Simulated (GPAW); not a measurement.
# GeAs (P-1): G0W0 with GPAW, start to end

How does a plane-wave GW calculation on GeAs (P-1) run from the first input to the gap?

Calculated with GPAW 26.7.0; LDA and many-body steps on it, plane waves.

Report form: the programs' logs are mostly left out.

## 1. The structure

The cell holds 12 atoms: 6 Ge and 6 As. Its edges and angles: a = 3.788 Å, b = 8.468 Å, c = 9.823 Å, α = 75.1°, β = 90.0°, γ = 77.1°.

The cell and positions are those that the Materials Project relaxed with its own functionals (PBE, PBE+U or r2SCAN), kept fixed.

## 2. Ground state

This step: GPAW 26.7.0; DFT, LDA, plane waves, PAW.

The ground-state density comes first.

run.py

```python
import json
import numpy as np
from gpaw.mpi import world
from ase import Atoms
from gpaw import GPAW, PW, FermiDirac

atoms = Atoms(['Ge', 'Ge', 'Ge', 'Ge', 'Ge', 'Ge', 'As', 'As', 'As', 'As', 'As', 'As'],
    cell=[[3.7876454951, 0.0000000000, 0.0000000000],
      [1.8879958099, 8.2553302253, 0.0000000000],
      [0.0043951071, 2.5853590647, 9.4767203670]],
    scaled_positions=[[0.2601205800, 0.4796825300, 0.2091010500],
      [0.7398794200, 0.5203174700, 0.7908989500],
      [0.3682246700, 0.2615651100, 0.0808301800],
      [0.6317753300, 0.7384348900, 0.9191698200],
      [0.9318135800, 0.1350156200, 0.4094099100],
      [0.0681864200, 0.8649843800, 0.5905900900],
      [0.6623219300, 0.6757410200, 0.1775184300],
      [0.3376780700, 0.3242589800, 0.8224815700],
      [0.9607678900, 0.0749298800, 0.1743752100],
      [0.0392321100, 0.9250701200, 0.8256247900],
      [0.3463418400, 0.3065708000, 0.4530043400],
      [0.6536581600, 0.6934292000, 0.5469956600]],
    pbc=(True, True, True))
calc = GPAW(mode=PW(450),
    xc='LDA',
    kpts={'size': (6, 4, 4), 'gamma': True},
    occupations=FermiDirac(0.001),
    nbands=-12,
    convergence={'density': 1e-6, 'bands': -3},
    maxiter=100,
    txt='gs.txt')
atoms.calc = calc
res = {'energy': atoms.get_potential_energy()}
kpts = calc.get_ibz_k_points()
res['kpts'] = kpts
res['eigenvalues'] = [calc.get_eigenvalues(kpt=k) for k in range(len(kpts))]
res['n_electrons'] = calc.get_number_of_electrons()
calc.write('gs.gpw')

if world.rank == 0:
    with open('result.json', 'w') as f:
        json.dump(res, f, default=lambda x: x.tolist())
```

Command:

```
$ mpirun -n 8 gpaw python run.py
```

Wall time 60 s (8 MPI ranks of Arm Neoverse V2, shared host); peak memory 2.1 GiB; 7.9 min of CPU time.

This step gave:

* total energy: -63.4538 eV
* gap: 0.4377 eV
* k of the valence top: 0, 0.5, 0.5
* k of the conduction bottom: 0, 0.5, 0.5
* least direct gap: 0.4377 eV

The gap is direct, at (0.000, 0.500, 0.500).

## 3. Bands along the symmetry lines

The cheap functional maps the bands first; the places of the edges decide which points the dearer methods must see.

run.py

```python
import json
import numpy as np
from gpaw.mpi import world
from gpaw import GPAW

path = [[0.000000, 0.000000, 0.000000],
    [0.062500, 0.000000, 0.000000],
    [0.125000, 0.000000, 0.000000],
    [0.187500, 0.000000, 0.000000],
    [0.250000, 0.000000, 0.000000],
    [0.312500, 0.000000, 0.000000],
    [0.375000, 0.000000, 0.000000],
    [0.437500, 0.000000, 0.000000],
    [0.500000, 0.000000, 0.000000],
    [0.000000, 0.000000, 0.500000],
    [0.000000, 0.000000, 0.437500],
    [0.000000, 0.000000, 0.375000],
    [0.000000, 0.000000, 0.312500],
    [0.000000, 0.000000, 0.250000],
    [0.000000, 0.000000, 0.187500],
    [0.000000, 0.000000, 0.125000],
    [0.000000, 0.000000, 0.062500],
    [0.000000, 0.000000, 0.000000],
    [0.000000, -0.062500, 0.000000],
    [0.000000, -0.125000, 0.000000],
    [0.000000, -0.187500, 0.000000],
    [0.000000, -0.250000, 0.000000],
    [0.000000, -0.312500, 0.000000],
    [0.000000, -0.375000, 0.000000],
    [0.000000, -0.437500, 0.000000],
    [0.000000, -0.500000, 0.000000],
    [-0.500000, -0.500000, -0.500000],
    [-0.437500, -0.437500, -0.437500],
    [-0.375000, -0.375000, -0.375000],
    [-0.312500, -0.312500, -0.312500],
    [-0.250000, -0.250000, -0.250000],
    [-0.187500, -0.187500, -0.187500],
    [-0.125000, -0.125000, -0.125000],
    [-0.062500, -0.062500, -0.062500],
    [0.000000, 0.000000, 0.000000],
    [0.000000, -0.062500, -0.062500],
    [0.000000, -0.125000, -0.125000],
    [0.000000, -0.187500, -0.187500],
    [0.000000, -0.250000, -0.250000],
    [0.000000, -0.312500, -0.312500],
    [0.000000, -0.375000, -0.375000],
    [0.000000, -0.437500, -0.437500],
    [0.000000, -0.500000, -0.500000],
    [-0.500000, -0.500000, 0.000000],
    [-0.437500, -0.437500, 0.000000],
    [-0.375000, -0.375000, 0.000000],
    [-0.312500, -0.312500, 0.000000],
    [-0.250000, -0.250000, 0.000000],
    [-0.187500, -0.187500, 0.000000],
    [-0.125000, -0.125000, 0.000000],
    [-0.062500, -0.062500, 0.000000],
    [0.000000, 0.000000, 0.000000],
    [0.062500, 0.000000, -0.062500],
    [0.125000, 0.000000, -0.125000],
    [0.187500, 0.000000, -0.187500],
    [0.250000, 0.000000, -0.250000],
    [0.312500, 0.000000, -0.312500],
    [0.375000, 0.000000, -0.375000],
    [0.437500, 0.000000, -0.437500],
    [0.500000, 0.000000, -0.500000]]
calc = GPAW('gs.gpw').fixed_density(kpts=path,
    symmetry='off',
    nbands=37,
    convergence={'bands': 33},
    txt='bands.txt')
res = {}
kpts = calc.get_ibz_k_points()
res['kpts'] = kpts
res['eigenvalues'] = [calc.get_eigenvalues(kpt=k) for k in range(len(kpts))]
res['n_electrons'] = calc.get_number_of_electrons()

if world.rank == 0:
    with open('result.json', 'w') as f:
        json.dump(res, f, default=lambda x: x.tolist())
```

Command:

```
$ mpirun -n 8 gpaw python run.py
```

The job ended after 45 s (8 MPI ranks; peak memory 2.3 GiB).

This step gave:

```yaml
gap: 0.4377 eV
k_of_the_valence_top: 0, -0.5, -0.5
k_of_the_conduction_bottom: 0, -0.5, -0.5
least_direct_gap: 0.4377 eV
```

The gap is 0.438 eV, as in the run before at this level.

The electronic bands at the labelled points (eV, zero at the top of the highest filled band):

```
     point  band 24  band 25  band 26  band 27  band 28  band 29  band 30  band 31
         Γ    -1.27    -1.22    -1.18    -1.03     0.79     1.20     1.78     1.84
   halfway    -1.56    -1.47    -1.45    -0.98     1.41     1.66     1.81     2.04
         X    -2.11    -2.11    -1.99    -1.70     0.95     1.30     1.61     1.80
 jump to Y    -1.12    -1.09    -0.80    -0.72     1.08     1.15     1.24     1.62
   halfway    -1.44    -1.17    -0.88    -0.81     0.93     1.26     1.52     1.74
         Γ    -1.27    -1.22    -1.18    -1.03     0.79     1.20     1.78     1.84
   halfway    -1.19    -1.17    -0.90    -0.43     0.81     1.20     1.30     1.46
         Z    -0.90    -0.74    -0.32    -0.29     0.66     1.18     1.20     1.30
jump to R2    -2.08    -1.83    -1.03    -0.95     0.70     0.84     0.98     1.87
   halfway    -1.69    -1.56    -1.24    -0.81     1.33     1.51     1.54     1.96
         Γ    -1.27    -1.22    -1.18    -1.03     0.79     1.20     1.78     1.84
   halfway    -1.13    -1.12    -1.04    -0.70     0.77     1.07     1.30     1.58
        T2    -1.04    -0.96    -0.41     0.00     0.44     0.72     1.05     1.07
jump to U2    -2.12    -2.11    -2.00    -1.71     0.95     1.30     1.60     1.79
   halfway    -1.56    -1.47    -1.45    -0.97     1.42     1.66     1.81     2.03
         Γ    -1.27    -1.22    -1.18    -1.03     0.79     1.20     1.78     1.84
   halfway    -1.68    -1.56    -1.24    -0.81     1.33     1.51     1.54     1.96
        V2    -2.08    -1.83    -1.03    -0.95     0.71     0.84     0.98     1.88
```

## 4. Empty states on the mesh, 4×2×2 mesh, 247 bands

The sums over transitions need many empty states on a uniform mesh; this step solves for them.

run.py

```python
import json
import numpy as np
from gpaw.mpi import world
from gpaw import GPAW

calc = GPAW('gs.gpw').fixed_density(kpts={'size': (4, 2, 2), 'gamma': True},
    nbands=288,
    convergence={'bands': 247},
    txt='nscf.txt')
calc.write('full.gpw', mode='all')
res = {}
kpts = calc.get_ibz_k_points()
res['kpts'] = kpts
res['eigenvalues'] = [calc.get_eigenvalues(kpt=k) for k in range(len(kpts))]
res['n_electrons'] = calc.get_number_of_electrons()

if world.rank == 0:
    with open('result.json', 'w') as f:
        json.dump(res, f, default=lambda x: x.tolist())
```

Command:

```
$ mpirun -n 8 gpaw python run.py
```

Wall time 1.8 min (8 MPI ranks); peak memory 2.3 GiB.

Numbers from this step:

```yaml
gap: 0.4377 eV
k_of_the_valence_top: 0, 0.5, 0.5
k_of_the_conduction_bottom: 0, 0.5, 0.5
least_direct_gap: 0.4377 eV
k_points_computed: 12
lowest_point_of_the_top_converged_band_above_the_valence_top: 39.93 eV
```

On this mesh the gap is 0.438 eV.

## 5. Screening and self-energy, 4×2×2 mesh, 237 bands, screening to 50 eV

G0W0 replaces the xc potential by the self-energy, built once from these orbitals. Only a window of levels is corrected, while the sums run over the empty bands that the input names.

This step: G0W0 on LDA, plane waves, PAW.

run.py

```python
import json
import numpy as np
from gpaw.mpi import world
from gpaw.response.g0w0 import G0W0

gw = G0W0('full.gpw',
    filename='gw',
    kpts=[0, 3],
    bands=(25, 29),
    ecut=50,
    nbands=237,
    integrate_gamma='WS',
    ppa=True)
gw.calculate()
res = {mode: {k: v for k, v in r.items() if k != 'sigma_eskwn'}
       for mode, r in gw.all_results.items()}

if world.rank == 0:
    with open('result.json', 'w') as f:
        json.dump(res, f, default=lambda x: x.tolist())
```

Command:

```
$ mpirun -n 8 gpaw python run.py
```

Run time: 1.7 min. Hardware: 8 MPI ranks; peak memory 4.8 GiB.

This step gave:

```yaml
g0w0_gap_on_the_points_computed: 0.9490 eV
least_direct_g0w0_gap_on_the_computed_points: 0.9490 eV
z_at_the_valence_top: 0.7816
z_at_the_conduction_bottom: 0.7919
starting_gap_on_the_mesh: 0.4377 eV
k_of_the_valence_top: 0, 0.5, 0.5
k_of_the_conduction_bottom: 0, 0.5, 0.5
```

The gap on the mesh goes from 0.44 eV to 0.95 eV, a correction of +0.51 eV.

Limits: finite bands, cutoff and mesh; no spin-orbit coupling; coarse k mesh. v1 is the top filled band, c1 the lowest empty one. The levels before and after the correction (eV, zero at the valence-band top of each column):

```
           conduction bottom  valence top
Kohn-Sham               0.44         0.00
     G0W0               0.95         0.00
```

```
                    level  energy (eV)
Kohn-Sham  (0 0.5 0.5) v2       -0.412
Kohn-Sham  (0 0.5 0.5) v1        0.000
Kohn-Sham  (0 0.5 0.5) c1        0.438
Kohn-Sham  (0 0.5 0.5) c2        0.719
     G0W0  (0 0.5 0.5) v2       -0.495
     G0W0  (0 0.5 0.5) v1        0.000
     G0W0  (0 0.5 0.5) c1        0.949
     G0W0  (0 0.5 0.5) c2        1.187
```

## 6. Where the time went

Times are wall times on 8 MPI ranks of Arm Neoverse V2, shared host, good to a factor of about two.

```
                          step     time  share  memory (GiB)
                  ground state     60 s   19 %           2.1
bands along the symmetry lines     45 s   14 %           2.3
      empty states on the mesh  1.8 min   35 %           2.3
     screening and self-energy  1.7 min   32 %           4.8
```

## 7. Outcome

| Item | Value |
| --- | --- |
| LDA gap | 0.44 eV, direct |
| G0W0 gap on the mesh | 0.95 eV |
| GW settings | 4×2×2 mesh, 237 bands, screening to 50 eV, Godby-Needs plasmon pole |
| known limits | not at the basis limit; no spin-orbit coupling; coarse k mesh |

What this shows: G0W0 moves the gap on the mesh from 0.44 eV to 0.95 eV (+0.51 eV), with Z of 0.78 and 0.79 at the edges. Only 2 of the mesh's irreducible points were corrected, so a valley elsewhere could overtake. Bands and cutoff are finite, so the gap is not at the basis limit. The miss can reach some tenths of an eV and take either sign; the mesh is an error of its own. These stock PAW sets were not made for GW; the filled d or f shell of As and Ge lies in the frozen core, which bears on start and correction. In the G0W0 run levels were corrected at 2 k points alone, so a gap called «on the mesh» is the least over those, and an edge elsewhere would be missed. The 4×2×2 mesh is coarse for this cell, which bears on the long-range parts of exchange and screening. The many-body steps are scalar-relativistic: spin-orbit coupling is not in them.

[Paths, hosts, dates, memory and timing lines, banners, echoed tables and standing remarks are left out of the program output.]

[Logs are printed without paths, hosts, clocks, repeated set-up lines and the standing remarks that a program may print on its own settings, such as how far it seeks lower states.]

[Runs of the session that timed out or met a known fault of the program may be left out.]

[Hosts, paths, dates, database ids (printed as entryN), source tags and the programs' standing remarks are cut or masked in the printed files.]
